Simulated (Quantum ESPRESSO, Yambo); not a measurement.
BeTe (F-43m), treated twice.

The database entry behind the starting cell differs from later determinations by our own check (an axis about 1.5 % short against later determinations), so it need not match the best structure at ambient conditions.

```cif
data_structure
_symmetry_space_group_name_H-M 'P 1'
_symmetry_Int_Tables_number 1
_cell_length_a 3.9174
_cell_length_b 3.9174
_cell_length_c 3.9174
_cell_angle_alpha 60.000
_cell_angle_beta 60.000
_cell_angle_gamma 60.000
_cell_volume 42.51
loop_
_atom_site_label
_atom_site_type_symbol
_atom_site_fract_x
_atom_site_fract_y
_atom_site_fract_z
_atom_site_occupancy
Be1 Be 0.00000 0.00000 0.00000 1
Te2 Te 0.25000 0.25000 0.25000 1
```

The cell and positions come from the Crystallography Open Database and are kept as given unless a step says otherwise. Spin-orbit coupling is left out unless a run names it.

The first (Yambo, G0W0 on PBE, norm-conserving files, 4×4×4 mesh, 110 bands, screening to 197.3 eV, Godby-Needs plasmon pole) moved the gap on the mesh from 1.86 eV to 2.62 eV.

**Question.** What gap does the second give (Yambo, evGW0 on PBE, norm-conserving files, 4×4×4 mesh, 110 bands, screening to 197.3 eV, Godby-Needs plasmon pole, carried to self-consistency)?

2.71 eV, that is +0.09 eV from the first. Updating the levels in G widens the gap a little.

The 4×4×4 mesh is coarse for this cell, which bears on the long-range parts of exchange and screening.

The many-body steps are scalar-relativistic: spin-orbit coupling is not in them.

Measured cost of this study's runs, whether or not they are used above (PBE, BeTe, 2 atoms, cutoff 88 Ry), all on 4 MPI ranks of Arm Neoverse V1, shared host:

| program | run | k-mesh | bands | wall time |
| --- | --- | --- | --- | --- |
| Quantum ESPRESSO's pw.x | SCF | 6×6×6 | – | 6.7 s |
| Quantum ESPRESSO's pw.x | states at fixed density | 4×4×4 | 110 | 8.6 s |

Each time is that of one step. Some steps read the files of earlier runs, which need not all be listed here.

[Paths, hosts, dates, memory and timing lines, banners, echoed tables and standing remarks are left out of the program output.]

[Logs are printed without paths, hosts, clocks, repeated set-up lines and the standing remarks that a program may print on its own settings, such as how far it seeks lower states.]

[Runs of the session that timed out or met a known fault of the program may be left out.]

[Hosts, paths, dates, database ids (printed as entryN), source tags and the programs' standing remarks are cut or masked in the printed files.]

[This study's Quantum ESPRESSO runs used version 7.5.]
